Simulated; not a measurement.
## The interstitial Cu_i (void) in SiC (F-43m) at charge +2

Wanted: the geometry of Cu_i (void) at charge +2 in SiC (F-43m), and the states that it brings. We take a cell of 54 host atoms with 1 Cu put in.

Program: an electronic-structure code. Level of theory: plane-wave PAW DFT, r2SCAN; relaxation and single points of a defect supercell at fixed charge in a uniform background. Results are calculated unless marked as measured.

## 1. Starting point

The cell holds 55 atoms: 27 Si, 27 C and 1 Cu. Its edges and angles: a = 9.242 Å, b = 9.242 Å, c = 9.242 Å, α = 60.0°, β = 60.0°, γ = 60.0°. It derives from SiC (space group F-43m). Nearest the centre at fractional (0.250, 0.250, 0.917): Cu55 at 0.00 Å, Si25 at 1.89 Å, Si7 at 1.89 Å, Si19 at 1.89 Å, Si29 at 1.89 Å, C20 at 2.18 Å, C8 at 2.18 Å, C2 at 2.18 Å. The cell carries charge +2.

The host's dielectric constants go in as inputs: 7.06 for the electrons alone, 10.43 with the ions, computed on the host (DFPT, PBEsol, on the r2SCAN cell), and a cell off the functional's own equilibrium shifts the ionic part.

The cell's shortest repeat is 9.2 Å.

The run is spin-polarised, with the moment locked to 1 μB.

## 2. Geometry, r2SCAN

Random displacements of about 0.05 Å break the site symmetry at the start, so that the relaxation can reach a distorted minimum if there is one. Forces are taken on a 2×2×2 shifted mesh. The cell holds 2 electrons fewer than the neutral one, with a uniform background that keeps it neutral on the whole. The electron count is odd, so at least one spin is unpaired; this run locks the moment at 1 μB.

Input file qp2_M1.relax/input.yaml:

```yaml
crystal:
  lattice:
    - [0.0, 6.53488873, 6.53488873]
    - [6.53488873, 0.0, 6.53488873]
    - [6.53488873, 6.53488873, 0.0]
  atoms:
    - { symbol: Si, position: [0.0, 0.0, 0.0] }
    - { symbol: C, position: [0.08333333, 0.08333333, 0.08333333] }
    - { symbol: Si, position: [0.0, 0.0, 0.33333333] }
    - { symbol: C, position: [0.08333333, 0.08333333, 0.41666667] }
    - { symbol: Si, position: [0.0, 0.0, 0.66666667] }
    - { symbol: C, position: [0.08333333, 0.08333333, 0.75] }
    - { symbol: Si, position: [0.0, 0.33333333, 0.0] }
    - { symbol: C, position: [0.08333333, 0.41666667, 0.08333333] }
    - { symbol: Si, position: [0.0, 0.33333333, 0.33333333] }
    - { symbol: C, position: [0.08333333, 0.41666667, 0.41666667] }
    - { symbol: Si, position: [0.0, 0.33333333, 0.66666667] }
    - { symbol: C, position: [0.08333333, 0.41666667, 0.75] }
    - { symbol: Si, position: [0.0, 0.66666667, 0.0] }
    - { symbol: C, position: [0.08333333, 0.75, 0.08333333] }
    - { symbol: Si, position: [0.0, 0.66666667, 0.33333333] }
    - { symbol: C, position: [0.08333333, 0.75, 0.41666667] }
    - { symbol: Si, position: [0.0, 0.66666667, 0.66666667] }
    - { symbol: C, position: [0.08333333, 0.75, 0.75] }
    - { symbol: Si, position: [0.33333333, 0.0, 0.0] }
    - { symbol: C, position: [0.41666667, 0.08333333, 0.08333333] }
    - { symbol: Si, position: [0.33333333, 0.0, 0.33333333] }
    - { symbol: C, position: [0.41666667, 0.08333333, 0.41666667] }
    - { symbol: Si, position: [0.33333333, 0.0, 0.66666667] }
    - { symbol: C, position: [0.41666667, 0.08333333, 0.75] }
    - { symbol: Si, position: [0.33333333, 0.33333333, 0.0] }
    - { symbol: C, position: [0.41666667, 0.41666667, 0.08333333] }
    - { symbol: Si, position: [0.33333333, 0.33333333, 0.33333333] }
    - { symbol: C, position: [0.41666667, 0.41666667, 0.41666667] }
    - { symbol: Si, position: [0.33333333, 0.33333333, 0.66666667] }
    - { symbol: C, position: [0.41666667, 0.41666667, 0.75] }
    - { symbol: Si, position: [0.33333333, 0.66666667, 0.0] }
    - { symbol: C, position: [0.41666667, 0.75, 0.08333333] }
    - { symbol: Si, position: [0.33333333, 0.66666667, 0.33333333] }
    - { symbol: C, position: [0.41666667, 0.75, 0.41666667] }
    - { symbol: Si, position: [0.33333333, 0.66666667, 0.66666667] }
    - { symbol: C, position: [0.41666667, 0.75, 0.75] }
    - { symbol: Si, position: [0.66666667, 0.0, 0.0] }
    - { symbol: C, position: [0.75, 0.08333333, 0.08333333] }
    - { symbol: Si, position: [0.66666667, 0.0, 0.33333333] }
    - { symbol: C, position: [0.75, 0.08333333, 0.41666667] }
    - { symbol: Si, position: [0.66666667, 0.0, 0.66666667] }
    - { symbol: C, position: [0.75, 0.08333333, 0.75] }
    - { symbol: Si, position: [0.66666667, 0.33333333, 0.0] }
    - { symbol: C, position: [0.75, 0.41666667, 0.08333333] }
    - { symbol: Si, position: [0.66666667, 0.33333333, 0.33333333] }
    - { symbol: C, position: [0.75, 0.41666667, 0.41666667] }
    - { symbol: Si, position: [0.66666667, 0.33333333, 0.66666667] }
    - { symbol: C, position: [0.75, 0.41666667, 0.75] }
    - { symbol: Si, position: [0.66666667, 0.66666667, 0.0] }
    - { symbol: C, position: [0.75, 0.75, 0.08333333] }
    - { symbol: Si, position: [0.66666667, 0.66666667, 0.33333333] }
    - { symbol: C, position: [0.75, 0.75, 0.41666667] }
    - { symbol: Si, position: [0.66666667, 0.66666667, 0.66666667] }
    - { symbol: C, position: [0.75, 0.75, 0.75] }
    - { symbol: Cu, position: [0.25, 0.25, 0.916667] }
  host:
    repeats: [3, 3, 3]
    atoms:
      - { symbol: Si, position: [0.0, 0.0, 0.0] }
      - { symbol: C, position: [0.25, 0.25, 0.25] }
total_charge: 2
basis:
  ecutwfc: 500
  xc_grid: 2
hamiltonian:
  xc: r2scan
  pseudopotentials: { kind: paw, paw: { folder: soft_1 } }
kpoints:
  mp_grid: { grid: [2, 2, 2], shift: [0.5, 0.5, 0.5] }
magnetization:
  spin_polarized: true
  initial_magnetization: 1
  spin_locking: { lock_magnetization: hard }
scf:
  occupations: { method: fixed }
  max_iter: 60
output:
  forces: true
  charged_corrections:
    epsilon: 7.06
    static_epsilon: 10.43
    defect_position: [0.25, 0.25, 0.916667]
relax:
  f_tol: 0.02
  max_steps: 80
  random_displacement: { amplitude: 0.05, seed: 3714 }
checkpoint:
  write: "../qp2_M1.relax.run"
  compress: false
  write_wavefunctions: true
  write_every: 100000
```

The run is started by

```
$ dft run input.yaml --threads 4 --pin off --max-ram 7536MiB --backend cpu --events-out ev --progress --plain --runs-dir out
```

Numbers of over 12 decimals in the logs are rounded to 6 here.

The log of the run:

```text
[... repeated set-up lines and file paths are left out, and long positions are rounded to six places ...]
Warning: This run holds its total moment fixed (magnetization.spin_locking.lock_magnetization: hard) and mixes its density by anderson or broyden (scf.mixing.algorithm, typed or taken by auto). [...]
Engine: dft, aarch64-unknown-linux-gnu
Pseudopotentials: kind: paw
Pseudopotential: Si, paw, valence charge 4, recommended cutoff 500 eV (meta_gga), soft_1/Si.paw
Pseudopotential: C, paw, valence charge 4, recommended cutoff 500 eV (meta_gga), soft_1/C.paw
Pseudopotential: Cu, paw, valence charge 19, recommended cutoff 500 eV (meta_gga), soft_1/Cu.paw
Functional definition: r2SCAN
  parameter k0 = 0.174
  parameter k1 = 0.065
  parameter a1 = 4.9479
  exchange = r2scan_x(k0 = k0, k1 = k1, a1 = a1)
  correlation = r2scan_c
Crystal: 55 atoms, lattice volume = 558.142 Å³
Basis set: ecut = 500 eV, 14163 PW (Γ), exchange–correlation on 144×144×144 points (8 copies of the dense FFT grid, shifted against one another)
Bands: 172, of which v1, the nominal top of the filled ones, is band 117 counted from 1 (116 counted from 0)
Symmetry: 1 space group operations
k-points: 4 of 8 (time reversal used)
Non-local potential: Si, projectors of the file, l = 0: 2, l = 1: 2, l = 2: 1
Non-local potential: C, projectors of the file, l = 0: 2, l = 1: 2, l = 2: 1
Non-local potential: Cu, projectors of the file, l = 0: 3, l = 1: 2, l = 2: 3, l = 3: 1
PAW form: soft (Blöchl's): semilocal exchange-correlation on the pseudo side does not see the compensation charge
PAW frozen core: Si, regenerated for the run's functional (the file was generated under x = pbe(κ = 0.804, μ = 0.219515), c = pbe(β = 0.066725))
PAW frozen core: C, regenerated for the run's functional (the file was generated under x = pbe(κ = 0.804, μ = 0.219515), c = pbe(β = 0.066725))
PAW frozen core: Cu, regenerated for the run's functional (the file was generated under x = pbe(κ = 0.804, μ = 0.219515), c = pbe(β = 0.066725))
PAW one-centre angular grid: Si, 302 points (default); XC on 160 Gauss nodes
PAW one-centre angular grid: C, 302 points (default); XC on 219 of its mesh's 2255 points in the sphere
PAW one-centre angular grid: Cu, 590 points (default); XC on 160 Gauss nodes
Initial density: superposition of atomic densities (chi_scale 0.1, normalization cell)
Starting moments: Σ|m| = 1 μB on 55 of 55 sites
Initial wavefunctions: pseudopotential atomic-orbital guess
Functional: x = r2scan, c = r2scan; τ floored in thin density (d = 2e-4 eV/Å³)
SCF iter   1: F=—  HF=-30744.018663 eV  |F-HF|=—  |Δ(HF+E_count)|=         —  Δρ=7.39e-2 (↑7.39e-2 ↓7.31e-2)  dr2=1.49e2  dr2_τ=3.77e0  dr2_m=6.37e-2  M=1.000 μB ∫|m|=1.001 μB  β_m=1.20  ethr=3.10e-3  ⟨swp⟩=5.0  Hψ=4744  notcnv=0  defer=420
preconditioner: auto → Resta (q_TF=auto, 2.359 Å⁻¹)  ε∞=4.0  [insulator: Δε(μ)=0.016 eV  Ē_g=13.613 eV  n_scr=136 (ndim 8)  ℏωp=23.6 eV  f_vac=0.000  ε∞_Penn≈4.0]
spin=Collinear: Resta preconditioning applied to the charge; magnetization (m = ρ↑ − ρ↓) channel mixes plain (no charge-response kernel on spin).
SCF iter   2: F=—  HF=-30714.751674 eV  |F-HF|=—  |Δ(HF+E_count)|=    2.93e1  Δρ=4.32e-2 (↑4.31e-2 ↓4.32e-2)  dr2=4.97e1  dr2_τ=2.03e-1  dr2_m=7.16e-2  M=1.000 μB ∫|m|=1.116 μB  β_m=1.20  ethr=3.10e-3  ⟨swp⟩=3.0  Hψ=2394  notcnv=0  defer=427  κ⁻¹=1.0e0(r=1)
SCF iter   3: F=—  HF=-30705.066909 eV  |F-HF|=—  |Δ(HF+E_count)|=    9.68e0  Δρ=1.85e-2 (↑1.67e-2 ↓1.85e-2)  dr2=4.89e0  dr2_τ=2.10e-2  dr2_m=1.33e-1  M=1.000 μB ∫|m|=1.204 μB  β_m=1.20  ethr=3.10e-3  ⟨swp⟩=3.1  Hψ=1964  notcnv=0  defer=422  κ⁻¹=1.1e-1(r=2)
SCF iter   4: F=—  HF=-30705.495967 eV  |F-HF|=—  |Δ(HF+E_count)|=   4.29e-1  Δρ=1.13e-2 (↑1.11e-2 ↓1.13e-2)  dr2=1.62e0  dr2_τ=9.35e-3  dr2_m=8.02e-3  M=1.000 μB ∫|m|=1.177 μB  β_m=1.20  ethr=2.10e-3  ⟨swp⟩=2.5  Hψ=2303  notcnv=0  defer=421  κ⁻¹=1.0e-2(r=3)
SCF iter   5: F=—  HF=-30705.707881 eV  |F-HF|=—  |Δ(HF+E_count)|=   2.12e-1  Δρ=5.35e-3 (↑5.35e-3 ↓5.35e-3)  dr2=3.80e-1  dr2_τ=2.16e-3  dr2_m=1.94e-3  M=1.000 μB ∫|m|=1.150 μB  β_m=1.20  ethr=6.96e-4  ⟨swp⟩=2.0  Hψ=999  notcnv=0  defer=428  κ⁻¹=4.2e-3(r=4)
SCF iter   6: F=—  HF=-30705.776199 eV  |F-HF|=—  |Δ(HF+E_count)|=   6.83e-2  Δρ=9.10e-4 (↑9.10e-4 ↓9.06e-4)  dr2=1.52e-2  dr2_τ=1.13e-4  dr2_m=1.26e-4  M=1.000 μB ∫|m|=1.144 μB  β_m=1.20  ethr=1.63e-4  ⟨swp⟩=3.0  Hψ=1900  notcnv=0  defer=428  κ⁻¹=1.2e-4(r=5)
SCF iter   7: F=—  HF=-30705.777081 eV  |F-HF|=—  |Δ(HF+E_count)|=   8.82e-4  Δρ=5.91e-4 (↑5.91e-4 ↓5.76e-4)  dr2=4.96e-3  dr2_τ=3.34e-5  dr2_m=3.29e-5  M=1.000 μB ∫|m|=1.153 μB  β_m=1.20  ethr=6.54e-6  ⟨swp⟩=2.1  Hψ=1479  notcnv=0  defer=428  κ⁻¹=5.9e-5(r=6)
SCF iter   8: F=—  HF=-30705.777862 eV  |F-HF|=—  |Δ(HF+E_count)|=   7.81e-4  Δρ=2.74e-4 (↑2.73e-4 ↓2.74e-4)  dr2=9.02e-4  dr2_τ=7.25e-6  dr2_m=4.83e-6  M=1.000 μB ∫|m|=1.156 μB  β_m=1.20  ethr=2.13e-6  ⟨swp⟩=2.0  Hψ=2067  notcnv=0  defer=428  κ⁻¹=5.1e-6(r=7)
SCF iter   9: F=—  HF=-30705.778220 eV  |F-HF|=—  |Δ(HF+E_count)|=   3.58e-4  Δρ=1.20e-4 (↑1.19e-4 ↓1.20e-4)  dr2=1.87e-4  dr2_τ=1.62e-6  dr2_m=2.61e-7  M=1.000 μB ∫|m|=1.152 μB  β_m=1.20  ethr=3.87e-7  ⟨swp⟩=2.0  Hψ=1884  notcnv=0  defer=428  κ⁻¹=1.5e-6(r=8)
SCF iter  10: F=—  HF=-30705.778328 eV  |F-HF|=—  |Δ(HF+E_count)|=   1.08e-4  Δρ=3.49e-5 (↑3.19e-5 ↓3.49e-5)  dr2=1.83e-5  dr2_τ=8.38e-8  dr2_m=1.92e-7  M=1.000 μB ∫|m|=1.151 μB  β_m=1.20  ethr=8.01e-8  ⟨swp⟩=2.6  Hψ=1911  notcnv=0  defer=428  κ⁻¹=2.0e-7(r=8)
SCF iter  11: F=-30705.778322 eV  HF=-30705.778323 eV  |F-HF|=1.07e-6  |Δ(HF+E_count)|=   4.78e-6  Δρ=1.43e-5 (↑1.43e-5 ↓1.37e-5)  dr2=3.24e-6  dr2_τ=2.43e-8  dr2_m=2.15e-8  M=1.000 μB ∫|m|=1.152 μB  ethr=4.29e-9  ⟨swp⟩=4.0  Hψ=3790  notcnv=0
SCF 1 converged in 11 iterations: F = -30705.778322 eV  dr2 = 3.24e-6
  greatest PAW one-centre occupation: 1.002 electrons in one spin orbital (limit 2), on the Cu atom at site 54 (counted from 0), in its partial waves of l = 0
relax step   1: F+E_penalty+E_count = -30705.77832176 eV  Δ(F+E_penalty+E_count) = +0.000e0 eV  max|allowed force component| = 7.961e0 eV/Å  Δτ_max = 0.0000 Å  (11 SCF iters, dr2 threshold 1.00e-5 eV, accepted)
[... the SCF cycles and remarks between the steps are left out from here to the last step ...]
relax step   2: F+E_penalty+E_count = -30710.73257335 eV  Δ(F+E_penalty+E_count) = -4.954e0 eV  max|allowed force component| = 2.882e0 eV/Å  Δτ_max = 0.1562 Å  (10 SCF iters, dr2 threshold 1.00e-4 eV, accepted)
relax step   3: F+E_penalty+E_count = -30711.72742831 eV  Δ(F+E_penalty+E_count) = -9.949e-1 eV  max|allowed force component| = 2.944e-1 eV/Å  Δτ_max = 0.0851 Å  (10 SCF iters, dr2 threshold 1.00e-4 eV, accepted)
relax step   4: F+E_penalty+E_count = -30711.73121003 eV  Δ(F+E_penalty+E_count) = -3.782e-3 eV  max|allowed force component| = 1.879e-1 eV/Å  Δτ_max = 0.0130 Å  (7 SCF iters, dr2 threshold 5.42e-6 eV, accepted)
relax step   5: F+E_penalty+E_count = -30711.74041979 eV  Δ(F+E_penalty+E_count) = -9.210e-3 eV  max|allowed force component| = 6.135e-2 eV/Å  Δτ_max = 0.0124 Å  (8 SCF iters, dr2 threshold 2.21e-6 eV, accepted)
relax step   6: F+E_penalty+E_count = -30711.74164938 eV  Δ(F+E_penalty+E_count) = -1.230e-3 eV  max|allowed force component| = 5.377e-2 eV/Å  Δτ_max = 0.0034 Å  (8 SCF iters, dr2 threshold 4.01e-7 eV, accepted)
relax step   7: F+E_penalty+E_count = -30711.74188547 eV  Δ(F+E_penalty+E_count) = -2.361e-4 eV  max|allowed force component| = 3.736e-2 eV/Å  Δτ_max = 0.0030 Å  (7 SCF iters, accepted)
relax step   8: F+E_penalty+E_count = -30711.74211952 eV  Δ(F+E_penalty+E_count) = -2.341e-4 eV  max|allowed force component| = 8.142e-3 eV/Å  Δτ_max = 0.0065 Å  (7 SCF iters, dr2 threshold 6.74e-7 eV, accepted)
iter 1 solved again at ethr=1.87e-11 eV; its pass at ethr=3.10e-3 eV (dr2=4.36e-8 eV) is discarded
SCF iter   1: F=—  HF=-30711.742120 eV  |F-HF|=—  |Δ(HF+E_count)|=         —  Δρ=1.97e-6 (↑1.70e-6 ↓1.97e-6)  dr2=4.36e-8  dr2_τ=2.54e-10  dr2_m=1.62e-9  M=1.000 μB ∫|m|=1.158 μB  β_m=1.20  ethr=1.87e-11  ⟨swp⟩=1.0  Hψ=3224  notcnv=0  defer=392
SCF iter   2: F=-30711.742120 eV  HF=-30711.742120 eV  |F-HF|=4.10e-9  |Δ(HF+E_count)|=   4.93e-9  Δρ=1.34e-6 (↑1.24e-6 ↓1.34e-6)  dr2=2.24e-8  dr2_τ=1.13e-10  dr2_m=2.36e-10  M=1.000 μB ∫|m|=1.158 μB  ethr=1.87e-11  ⟨swp⟩=1.8  Hψ=3394  notcnv=0
SCF 9 converged in 2 iterations: F = -30711.742120 eV  dr2 = 2.24e-8
relax step   9: F+E_penalty+E_count = -30711.74211953 eV  Δ(F+E_penalty+E_count) = -7.723e-9 eV  max|allowed force component| = 8.139e-3 eV/Å  Δτ_max = 0.0000 Å  (2 SCF iters, accepted)
NSCF: frozen V_eff on 4 k-points
the band table was solved once a step of the walk had ended and its energy, with any forces and stress, was formed, with the checks that follow a solve (7876 applications of the Hamiltonian). They found nothing against the state; [...]
iter 1 solved again at ethr=9.61e-12 eV; its pass at ethr=3.10e-3 eV (dr2=2.24e-8 eV) is discarded
SCF iter   1: F=—  HF=-30711.742120 eV  |F-HF|=—  |Δ(HF+E_count)|=         —  Δρ=1.34e-6 (↑1.24e-6 ↓1.34e-6)  dr2=2.24e-8  dr2_τ=1.13e-10  dr2_m=2.40e-10  M=1.000 μB ∫|m|=1.158 μB  β_m=1.20  ethr=9.61e-12  ⟨swp⟩=1.0  Hψ=3824  notcnv=0
SCF iter   2: F=-30711.742120 eV  HF=-30711.742120 eV  |F-HF|=4.14e-9  |Δ(HF+E_count)|=   3.12e-9  Δρ=9.42e-7 (↑9.33e-7 ↓9.42e-7)  dr2=1.17e-8  dr2_τ=5.97e-11  dr2_m=3.45e-11  M=1.000 μB ∫|m|=1.158 μB  ethr=9.61e-12  ⟨swp⟩=2.5  Hψ=2611  notcnv=0
SCF 10 converged in 2 iterations: F = -30711.742120 eV  dr2 = 1.17e-8
NSCF: frozen V_eff on 4 k-points
the band table was solved once a step of the walk had ended and its energy, with any forces and stress, was formed, with the checks that follow a solve (5038 applications of the Hamiltonian). They found nothing against the state; [...]
SCF converged after 2 iterations
Stability not checked: this state was not tested for a lower state beside it, because the mixer in use, unlike msr1, does not test its closes by its own steps (another_mixer; see scf.mixing.algorithm and scf.lower_state_search)
Magnetization: 1.0000 μB (117.0000 up, 116.0000 down)
Absolute magnetization: 1.1601 μB (∫|ρ↑−ρ↓|, with the PAW one-centre terms)
Spin contamination: 0.0023 ħ² per cell (⟨S²⟩ above its minimum at these occupations)
Per-site moments (μB) at R_I (Å): [(0.00190768, 0.774502), (0.057150, 0.781719), (0.00274226, 0.773401), [... 52 left out ...]
Free energy (F): -30711.742120 eV
Harris-Foulkes:  -30711.742120 eV  (|F-HF|=4.14e-9)
Internal energy: -30711.742120 eV  (E = F + TS)
E sigma→0 (E₀):  -30711.742120 eV
Fermi energy:    9.901467 (↑ 9.767677, ↓ 9.901467) eV
--- Per-component energies (eV) ---
  E_band       = 213.339196
  E_kinetic    = 3854.270611
  E_local      = -10352.656302  (includes V_loc(G=0)·N_el)
  E_nonlocal   = 2086.104803
  E_hartree    = 4381.803273
  E_xc         = -2786.046312
  E_vxc        = -3250.780918  (∫ρ·V_xc dr)
  E_paw        = -18569.703041  (= ΣΔE_a)
  E_vpaw       = -1040.016631  (= ΣTr[D̂ρ^β])
  E_aug_tail   = 0.000848  (compensation charges beyond the density's cutoff)
  E_vtau       = 152.810877  (kinetic-family band-sum trace: ∫τ·v_τ [+ j·A + Jᵃ·Aᵃ] dr)
  E_ewald      = -9322.482305
  E_core_change = -3.033695  (= ΣΔE_core)
  E_smearing   = -0.000000  (= −TS)
  E_closure    = -0.000000  (closes the sum)
  E_deformation_potential = 37.099291  (in the stress; not in F)
  Σ components = -30711.742120   (vs F -30711.742120, Δ=0.00e0)
--- Forces (eV/Å), atoms counted from 1 ---
  atom   1  Si     0.00268878     0.00285040     0.00294521
  atom   2  C     -0.00577323     0.00157804     0.00233913
  [... 4 atoms left out ...]
  atom   7  Si     0.00681810    -0.00225966     0.00418803
  atom   8  C     -0.00375374    -0.00067206     0.00057251
  [... 10 atoms left out ...]
  atom  19  Si    -0.00196257     0.00334325    -0.00538929
  atom  20  C     -0.00251271    -0.00160176    -0.00014053
  [... 3 atoms left out ...]
  atom  24  C     -0.00294547    -0.00007352     0.00000658
  atom  25  Si     0.00157598    -0.00459581     0.00370228
  [... 3 atoms left out ...]
  atom  29  Si     0.00466205    -0.00170011     0.00289730
  atom  30  C      0.00060800    -0.00073025    -0.00661982
  [... 24 atoms left out ...]
  atom  55  Cu    -0.00026543    -0.00006254    -0.00224471
  max |Σ_I F_I| component: 4.30e-3 eV/Å
--- Charged-cell corrections in eV (Makov–Payne, q = +2.000 e, ε = 10.430) ---
  F (periodic)     = -30711.742120  (uncorrected; the corrections below are reported, never added to it)
  E_corr1          = +0.968625  (monopole, q²α_M/2εL)
  F Makov-Payne    = -30710.773495  (F + E_corr1; no measured alignment; for a localised charge, not one spread in a band: unchecked)
  no potential alignment in this run, which stands beside a crystal: run the host's input off dft write-host-input, and read the two finished runs by dft place-levels (neither reads a slab, a wire or a sheet, whose cell leaves a vacuum)
--- Band table (eV; the first three rows and the last of 8) ---
  k-point 0 ↑: bands = ["-108.0338", "-63.9566", "-63.9387", "-63.7694", [... 164 left out ...] "18.3063", "18.6685", "18.6752", "18.7625"]
  k-point 1 ↑: bands = ["-108.0338", "-63.9566", "-63.9387", "-63.7694", [... 164 left out ...] "18.3215", "18.4034", "18.4877", "18.6213"]
  [... further k-points left out ...]
--- Relaxed structure (9 steps of the walk, 9 accepted, 0 SCFs on fresh bases) ---
  F+E_penalty+E_count = -30711.74211953 eV   max|allowed force component| = 8.139e-3 eV/Å
  atoms:
    - { symbol: Si, position: [-0.000627, -0.001001, -0.001266] }
    - { symbol: C, position: [0.081686, 0.082037, 0.084515] }
    [... 4 atoms left out ...]
    - { symbol: Si, position: [-0.026648, 0.342147, 0.007816] }
    - { symbol: C, position: [0.081286, 0.417035, 0.084523] }
    [... 10 atoms left out ...]
    - { symbol: Si, position: [0.342322, -0.026505, 0.009773] }
    - { symbol: C, position: [0.418771, 0.079993, 0.086169] }
    [... 3 atoms left out ...]
    - { symbol: C, position: [0.417029, 0.082087, 0.749205] }
    - { symbol: Si, position: [0.342484, 0.339823, 0.009772] }
    [... 3 atoms left out ...]
    - { symbol: Si, position: [0.340456, 0.342262, 0.640723] }
    - { symbol: C, position: [0.417239, 0.417122, 0.748600] }
    [... 24 atoms left out ...]
    - { symbol: Cu, position: [0.249537, 0.249719, 0.916888] }
```

Wall time 8.9 min (4 threads of Arm Neoverse V1, shared host); peak memory 3.5 GiB.

Relaxation path:

| step | energy less that of the first step (eV) | largest force component (eV/Å) |
| --- | --- | --- |
| 1 | 0.0000 | 7.9608 |
| 2 | -4.9543 | 2.8817 |
| 3 | -5.9491 | 0.2944 |
| 4 | -5.9529 | 0.1879 |
| 5 | -5.9621 | 0.0614 |
| 6 | -5.9633 | 0.0538 |
| 7 | -5.9636 | 0.0374 |
| 8 | -5.9638 | 0.0081 |
| 9 | -5.9638 | 0.0081 |

The atoms that moved most (Å, from the sites as typed, ahead of the random displacement, the mean shift of all atoms taken out):

| atom | dx | dy | dz | length |
| --- | --- | --- | --- | --- |
| Si29 | -0.109 | -0.122 | 0.111 | 0.198 |
| Si7 | 0.110 | -0.122 | -0.110 | 0.198 |
| Si25 | 0.108 | 0.125 | 0.109 | 0.198 |
| Si19 | -0.108 | 0.124 | -0.108 | 0.197 |
| C44 | 0.047 | -0.049 | -0.048 | 0.084 |
| C28 | -0.048 | -0.049 | 0.047 | 0.083 |
| C26 | 0.047 | 0.048 | 0.047 | 0.082 |
| C32 | -0.047 | 0.047 | -0.047 | 0.082 |

The largest force component ends at 0.0081 eV/Å, within the tolerance of 0.02 eV/Å. The energy fell by 5.96 eV, counted from the randomly displaced start.

Neighbours of Cu55 at the end:

| atom | distance (Å) |
| --- | --- |
| Si25 | 2.082 |
| Si29 | 2.084 |
| Si7 | 2.084 |
| Si19 | 2.084 |
| C8 | 2.189 |
| C30 | 2.190 |
| C24 | 2.191 |
| C2 | 2.193 |
| C12 | 2.211 |
| C20 | 2.212 |

(Part 1 of 2 ends here.)

[Logs are printed without paths, hosts, clocks, repeated set-up lines and the standing remarks that a program may print on its own settings, such as how far it seeks lower states.]

[Hosts, paths, dates, database ids (printed as entryN), source tags and the programs' standing remarks are cut or masked in the printed files.]

[A defect's name tells the site on which it was built; relaxed atoms can leave that site.]

[For some hosts the program warned that the k-mesh of the response run may be too coarse for force constants and the static dielectric constant; such warnings are not shown here.]
